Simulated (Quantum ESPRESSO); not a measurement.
# Collinear magnetic orders of CaMn2P2 with Quantum ESPRESSO, part 2 of 2

Does CaMn2P2 prefer parallel or opposed moments, or none?

Quantum ESPRESSO 7.5; PBE; plane waves with GBRV 1.5 PBE potentials, no spin-orbit coupling.

So far, absolute magnetization (μB): step 2 (run 1 (ferro ++)) 4.46.

## Step 3: Run 2, typed as antiferro +−

Contents of pw.in:

```
&CONTROL
  calculation = 'scf'
  prefix = 'pwscf'
  outdir = './tmp'
  pseudo_dir = './pseudo'
  disk_io = 'nowf'
  tprnfor = .true.
  tstress = .true.
/
&SYSTEM
  ibrav = 0
  celldm(1) = 8
  nat = 5
  ntyp = 4
  ecutwfc = 40
  ecutrho = 280
  nbnd = 34
  occupations = 'smearing'
  smearing = 'gaussian'
  degauss = 0.01984463
  nspin = 2
  starting_magnetization(1) = 0
  starting_magnetization(2) = 0.2333
  starting_magnetization(3) = -0.2333
  starting_magnetization(4) = 0
/
&ELECTRONS
  conv_thr = 1d-08
  electron_maxstep = 150
  mixing_beta = 0.3
/
ATOMIC_SPECIES
Ca     40.0780 ca_pbe_v1.uspp.F.UPF
Mn1    54.9380 mn_pbe_v1.5.uspp.F.UPF
Mn2    54.9380 mn_pbe_v1.5.uspp.F.UPF
P      30.9738 p_pbe_v1.5.uspp.F.UPF
CELL_PARAMETERS alat
   0.8963336499612    0.0000000000000    0.0000000000000
  -0.4481668249806    0.7762477111383    0.0000000000000
   0.0000000000000    0.0000000000000    1.6019548509155
ATOMIC_POSITIONS crystal
Ca      0.0000000000    0.0000000000    0.0000000000
Mn1     0.3333333300    0.6666666700    0.6166500000
Mn2     0.6666666700    0.3333333300    0.3833500000
P       0.6666666700    0.3333333300    0.7180050000
P       0.3333333300    0.6666666700    0.2819950000
K_POINTS automatic
8 8 4 0 0 0
```

Started as:

```sh
$ OMP_NUM_THREADS=1 mpirun -n 2 pw.x -nk 2 -in pw.in > pw.out
```

Log:

```text
[banner, memory and clock lines left out]
Program PWSCF v.7.5 starts

     Message from routine setup:
     using ibrav=0 with symmetry is DISCOURAGED, use correct ibrav instead

     bravais-lattice index     =            0
     lattice parameter (alat)  =       8.0000  a.u.
     unit-cell volume          =     570.6769 (a.u.)^3
     number of atoms/cell      =            5
     number of atomic types    =            4
     number of electrons       =        50.00
     number of Kohn-Sham states=           34
     kinetic-energy cutoff     =      40.0000  Ry
     charge density cutoff     =     280.0000  Ry
     scf convergence threshold =      1.0E-08
     mixing beta               =       0.3000
     number of iterations used =            8  plain     mixing
     Exchange-correlation=  SLA  PW   PBX  PBC
                           (   1   4   3   4   0   0   0)

     celldm(1)=   8.000000  celldm(2)=   0.000000  celldm(3)=   0.000000
     celldm(4)=   0.000000  celldm(5)=   0.000000  celldm(6)=   0.000000

     crystal axes: (cart. coord. in units of alat)
               a(1) = (   0.896334   0.000000   0.000000 )
               a(2) = (  -0.448167   0.776248   0.000000 )
               a(3) = (   0.000000   0.000000   1.601955 )

     reciprocal axes: (cart. coord. in units 2 pi/alat)
               b(1) = (  1.115656  0.644124 -0.000000 )
               b(2) = (  0.000000  1.288249  0.000000 )
               b(3) = (  0.000000 -0.000000  0.624237 )

     PseudoPot. # 1 for Ca read from file:
     ca_pbe_v1.uspp.F.UPF
     Pseudo is Ultrasoft + core correction, Zval = 10.0

     PseudoPot. # 2 for Mn read from file:
     mn_pbe_v1.5.uspp.F.UPF
     Pseudo is Ultrasoft + core correction, Zval = 15.0

     PseudoPot. # 3 for Mn read from file:
     mn_pbe_v1.5.uspp.F.UPF
     Pseudo is Ultrasoft + core correction, Zval = 15.0

     PseudoPot. # 4 for P  read from file:
     p_pbe_v1.5.uspp.F.UPF
     Pseudo is Ultrasoft + core correction, Zval =  5.0

     atomic species   valence    mass     pseudopotential
     Ca               10.00    40.07800     Ca( 1.00)
     Mn1              15.00    54.93800     Mn( 1.00)
     Mn2              15.00    54.93800     Mn( 1.00)
     P                 5.00    30.97380     P ( 1.00)

     Starting magnetic structure
     atomic species   magnetization
     Ca              0.000
     Mn1             0.233
     Mn2            -0.233
     P               0.000

      6 Sym. Ops. (no inversion) found

   Cartesian axes

     site n.     atom                  positions (alat units)
         1        Ca     tau(   1) = (   0.0000000   0.0000000   0.0000000  )
         2        Mn1    tau(   2) = (  -0.0000000   0.5174985   0.9878455  )
         3        Mn2    tau(   3) = (   0.4481668   0.2587492   0.6141094  )
         4        P      tau(   4) = (   0.4481668   0.2587492   1.1502116  )
         5        P      tau(   5) = (  -0.0000000   0.5174985   0.4517433  )

     number of k points=    35  Gaussian smearing, width (Ry)=  0.0198
                       cart. coord. in units 2pi/alat
        k(    1) = (   0.0000000   0.0000000   0.0000000), wk =   0.0039062
        k(    2) = (   0.0000000   0.0000000   0.1560593), wk =   0.0078125
        k(    3) = (   0.0000000   0.0000000  -0.3121187), wk =   0.0039062
        k(    4) = (   0.0000000   0.1610311   0.0000000), wk =   0.0234375
        k(    5) = (   0.0000000   0.1610311   0.1560593), wk =   0.0234375
        [... 30 further k-points ...]

     Dense  grid:    44991 G-vectors     FFT dimensions: (  40,  40,  72)

     Smooth grid:    19485 G-vectors     FFT dimensions: (  30,  30,  54)

     Check: negative core charge=   -0.000031
     Generating pointlists ...
     new r_m :   0.2834 (alat units)  2.2669 (a.u.) for type    1
     new r_m :   0.2211 (alat units)  1.7691 (a.u.) for type    2
     new r_m :   0.2211 (alat units)  1.7691 (a.u.) for type    3
     new r_m :   0.2211 (alat units)  1.7691 (a.u.) for type    4

     Initial potential from superposition of free atoms

     starting charge      48.9941, renormalised to      50.0000
     Starting wfcs are   44 randomized atomic wfcs

     Self-consistent Calculation

     iteration #  1     ecut=    40.00 Ry     beta= 0.30
     Davidson diagonalization with overlap
     ethr =  1.00E-02,  avg # of iterations =  2.8

     total energy              =    -528.31742149 Ry
     estimated scf accuracy    <       1.45672929 Ry

     total magnetization       =     0.00 Bohr mag/cell
     absolute magnetization    =     5.81 Bohr mag/cell

     iteration #  2     ecut=    40.00 Ry     beta= 0.30
     Davidson diagonalization with overlap
     ethr =  2.91E-03,  avg # of iterations =  2.4

     total energy              =    -528.46474660 Ry
     estimated scf accuracy    <       0.97356379 Ry

     total magnetization       =     0.00 Bohr mag/cell
     absolute magnetization    =     5.55 Bohr mag/cell

     [... further iterations left out ...]

     iteration # 17     ecut=    40.00 Ry     beta= 0.30
     Davidson diagonalization with overlap
     ethr =  2.59E-10,  avg # of iterations =  2.0

     total energy              =    -528.64077755 Ry
     estimated scf accuracy    <       0.00000002 Ry

     total magnetization       =    -0.00 Bohr mag/cell
     absolute magnetization    =     5.65 Bohr mag/cell

     iteration # 18     ecut=    40.00 Ry     beta= 0.30
     Davidson diagonalization with overlap
     ethr =  3.67E-11,  avg # of iterations =  3.9

     Magnetic moment per site  (integrated on atomic sphere of radius R)
     atom   1 (R=0.283)  charge=  8.3513  magn= -0.0000
     atom   2 (R=0.221)  charge= 12.8478  magn=  2.3840
     atom   3 (R=0.221)  charge= 12.8477  magn= -2.3841
     atom   4 (R=0.221)  charge=  2.7120  magn= -0.0249
     atom   5 (R=0.221)  charge=  2.7120  magn=  0.0249

     End of self-consistent calculation

     [... lines left out ...]
     the Fermi energy is    11.1228 ev

!    total energy              =    -528.64077756 Ry
     estimated scf accuracy    <          3.4E-09 Ry
     smearing contrib. (-TS)   =      -0.00977516 Ry
     internal energy E=F+TS    =    -528.63100241 Ry

     The total energy is F=E-TS. E is the sum of the following terms:
     one-electron contribution =    -340.00362522 Ry
     hartree contribution      =     188.80883639 Ry
     xc contribution           =     -77.26510594 Ry
     ewald contribution        =    -300.17110763 Ry

     total magnetization       =    -0.00 Bohr mag/cell
     absolute magnetization    =     5.65 Bohr mag/cell

     convergence has been achieved in  18 iterations

     Forces acting on atoms (cartesian axes, Ry/au):

     atom    1 type  1   force =     0.00000000   -0.00000000   -0.00000525
     atom    2 type  2   force =     0.00000000    0.00000000   -0.00259178
     atom    3 type  3   force =     0.00000000    0.00000000    0.00259387
     atom    4 type  4   force =     0.00000000   -0.00000000    0.00144200
     atom    5 type  4   force =     0.00000000   -0.00000000   -0.00143884

     Total force =     0.004195     Total SCF correction =     0.000095

     Computing stress (Cartesian axis) and pressure

          total   stress  (Ry/bohr**3)                   (kbar)     P=       40.48
   0.00040382   0.00000000   0.00000000           59.40        0.00        0.00
   0.00000000   0.00040382   0.00000000            0.00       59.40        0.00
   0.00000000   0.00000000   0.00001793            0.00        0.00        2.64
```

Wall time 3 min (2 MPI ranks of AMD EPYC 7571, shared host); peak memory 0.4 GiB; 6 min of CPU time.

Spin moment in the atom's sphere by atom:

```tsv
atom	spin moment in the atom's sphere (μB)
Ca1	0.00
Mn2	2.38
Mn3	-2.38
P4	-0.02
P5	0.02
```

This step gave:

| Item | Value |
| --- | --- |
| smearing term TS | 0.1330 eV |
| pressure | 4.048 GPa |
| magnetization | 0 μB |
| absolute magnetization | 5.65 μB |
| final state | antiferromagnetic |

## Step 4: Start 3: no spin polarisation

Edit pw.in of step 3 so:

```diff
@@ -13,3 +13,3 @@
   nat = 5
-  ntyp = 4
+  ntyp = 3
   ecutwfc = 40
@@ -20,7 +20,2 @@
   degauss = 0.01984463
-  nspin = 2
-  starting_magnetization(1) = 0
-  starting_magnetization(2) = 0.2333
-  starting_magnetization(3) = -0.2333
-  starting_magnetization(4) = 0
 /
@@ -33,4 +28,3 @@
 Ca     40.0780 ca_pbe_v1.uspp.F.UPF
-Mn1    54.9380 mn_pbe_v1.5.uspp.F.UPF
-Mn2    54.9380 mn_pbe_v1.5.uspp.F.UPF
+Mn     54.9380 mn_pbe_v1.5.uspp.F.UPF
 P      30.9738 p_pbe_v1.5.uspp.F.UPF
@@ -42,4 +36,4 @@
 Ca      0.0000000000    0.0000000000    0.0000000000
-Mn1     0.3333333300    0.6666666700    0.6166500000
-Mn2     0.6666666700    0.3333333300    0.3833500000
+Mn      0.3333333300    0.6666666700    0.6166500000
+Mn      0.6666666700    0.3333333300    0.3833500000
 P       0.6666666700    0.3333333300    0.7180050000
```

Log:

```text
     [... lines left out ...]
Program PWSCF v.7.5 starts
     [... lines left out ...]
     number of atoms/cell      =            5
     [... lines left out ...]
     number of electrons       =        50.00
     number of Kohn-Sham states=           34
     kinetic-energy cutoff     =      40.0000  Ry
     charge density cutoff     =     280.0000  Ry
     scf convergence threshold =      1.0E-08
     [... lines left out ...]
     12 Sym. Ops., with inversion, found
     [... lines left out ...]
     number of k points=    35  Gaussian smearing, width (Ry)=  0.0198
     [... lines left out ...]
     iteration # 13     ecut=    40.00 Ry     beta= 0.30
     [... lines left out ...]
     the Fermi energy is    10.9361 ev
!    total energy              =    -528.61173658 Ry
     estimated scf accuracy    <          1.3E-09 Ry
     smearing contrib. (-TS)   =      -0.01817481 Ry
     [... lines left out ...]
     convergence has been achieved in  13 iterations
     [... lines left out ...]
     Total force =     0.051323     Total SCF correction =     0.000182
     [... lines left out ...]
          total   stress  (Ry/bohr**3)                   (kbar)     P=      -50.79
     [... lines left out ...]
```

The job ended after 72 s (2 MPI ranks; peak memory 0.33 GiB; 2.4 min of CPU time).

This step gave:

```
smearing term TS : 0.2473 eV
pressure         : -5.079 GPa
final state      : non-magnetic (no spin polarisation)
```

## Step 5: The states side by side

An order is kept where moments of 0.15 μB or more survive with the typed signs; meshes match where a doubled cell samples the same k points as the first cell.

Orders:

```tsv
start	final state	typed order kept	energy over the lowest (meV a seeded atom)	largest site moment (μB)	net moment (μB a cell of the first run)	mesh matched	CPU time (s)
ferro ++	ferromagnetic	yes	19.15	1.89	3.925	yes	293.8
antiferro +-	antiferromagnetic	yes	0	2.384	0	yes	357.3
no spin polarisation	non-magnetic	-	197.6	0	0	yes	142.7
```

## Step 6: Outcome

- lowest state found: antiferromagnetic (from antiferro +-)
- largest site moment: 2.38 μB
- next state with moments: ferromagnetic, 19.1 meV a seeded atom higher
- state without moments: 198 meV a seeded atom higher

The smearing terms TS of the orders run from 60 to 66 meV a seeded atom, so the differences would change at a smaller width: an order with a larger TS is lowered more by the smearing. This is the lowest of 3 collinear or spinless starts, no proof of the ground state. The smearing is not Fermi–Dirac, so its width is no temperature.

[Logs and program files are shortened in this print: banners, set-up blocks, solver, clock and traceback lines can be left out without a mark of their own.]

[Logs are printed without paths, hosts, clocks, repeated set-up lines and the standing remarks that a program may print on its own settings, such as how far it seeks lower states.]

[Hosts, paths, dates, database ids (printed as entryN), source tags and the programs' standing remarks are cut or masked in the printed files.]

[Where a cell is said to come from a database of computed structures, the database is the Materials Project.]
